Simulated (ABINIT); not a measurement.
BeSe (F-43m), treated twice.

The database entry behind the starting cell differs from later determinations by our own check (about 1.3 % short), so it need not match the best structure at ambient conditions.

It takes space group F-43m (No. 216, cubic). The conventional cell has a = 5.070 Å, b = 5.070 Å, c = 5.070 Å, α = 90.00°, β = 90.00°, γ = 90.00°. Nearest to Be lie 4 Se at 2.20 Å. Se has 4 Be at 2.20 Å nearest. Farther neighbours and most contacts between anions are not listed.

```cif
data_structure
_symmetry_space_group_name_H-M 'P 1'
_symmetry_Int_Tables_number 1
_cell_length_a 3.5850
_cell_length_b 3.5850
_cell_length_c 3.5850
_cell_angle_alpha 60.000
_cell_angle_beta 60.000
_cell_angle_gamma 60.000
_cell_volume 32.58
loop_
_atom_site_label
_atom_site_type_symbol
_atom_site_fract_x
_atom_site_fract_y
_atom_site_fract_z
_atom_site_occupancy
Be1 Be 0.00000 0.00000 0.00000 1
Se2 Se 0.25000 0.25000 0.25000 1
```

The cell and positions come from the Crystallography Open Database and are kept as given unless a step says otherwise.

The first (ABINIT, G0W0 on PBE, norm-conserving files, 4×4×4 mesh, 28 bands, screening to 87.1 eV, Godby-Needs plasmon pole) moved the gap on the mesh from 2.54 eV to 4.21 eV.

**Question.** What gap does the second give (ABINIT, QSGW on PBE, norm-conserving files, 4×4×4 mesh, 28 bands, screening to 87.1 eV, Godby-Needs plasmon pole, carried to self-consistency)?

4.98 eV, that is +0.77 eV from the first. Updating levels and orbitals weakens the screening, and without vertex terms the gap overshoots.

The 4×4×4 mesh is coarse for this cell, which bears on the long-range parts of exchange and screening.

The norm-conserving file of at least one element keeps a d shell over frozen s and p shells of the same row. Exchange with those shells is missing from the self-energy, an error of 0.3 to 0.9 eV in cases checked, whose sign depends on which edge lies on those atoms.

Wall times in the study that this comes from, which may hold more runs than are used here (ABINIT, PBE, BeSe, 2 atoms, cutoff 39 Ha), all on 4 MPI ranks of Arm Neoverse V1, shared host:

| run | k-mesh | bands | screening cutoff | frequencies | runs | wall time |
| --- | --- | --- | --- | --- | --- | --- |
| SCF | 8×8×8 | – | – | – | 1 | 13 s |
| states at fixed density | 4×4×4 | 32 | – | – | 1 | 4.9 s |
| screening | 4×4×4 | 28 | 3.2 Ha | plasmon pole | 1 | 4.5 s |
| G0W0 self-energy | 4×4×4 | 28 | 3.2 Ha | plasmon pole | 1 | 2.7 s |
| QSGW self-energy, one cycle | 4×4×4 | 28 | 3.2 Ha | plasmon pole | 4 | 45 to 48 s each |
| screening, one cycle | 4×4×4 | 28 | 3.2 Ha | plasmon pole | 6 | 2.4 to 4.1 s each |

Each time is that of one step. Some steps read the files of earlier runs, which need not all be listed here.

[Paths, hosts, dates, memory and timing lines, banners, echoed tables and standing remarks are left out of the program output.]

[Logs are printed without paths, hosts, clocks, repeated set-up lines and the standing remarks that a program may print on its own settings, such as how far it seeks lower states.]

[Runs of the session that timed out or met a known fault of the program may be left out.]

[Hosts, paths, dates, database ids (printed as entryN), source tags and the programs' standing remarks are cut or masked in the printed files.]

[G0W0 gaps are taken among the corrected bands and points alone; a level outside them can change the order at an edge.]

[Where the unnamed code stands beside ABINIT at settings called matched, ABINIT's density can come from a denser mesh and the files from another edition; pairs whose starting gaps differed by over 0.03 eV were left out, so agreement reads better than it is.]
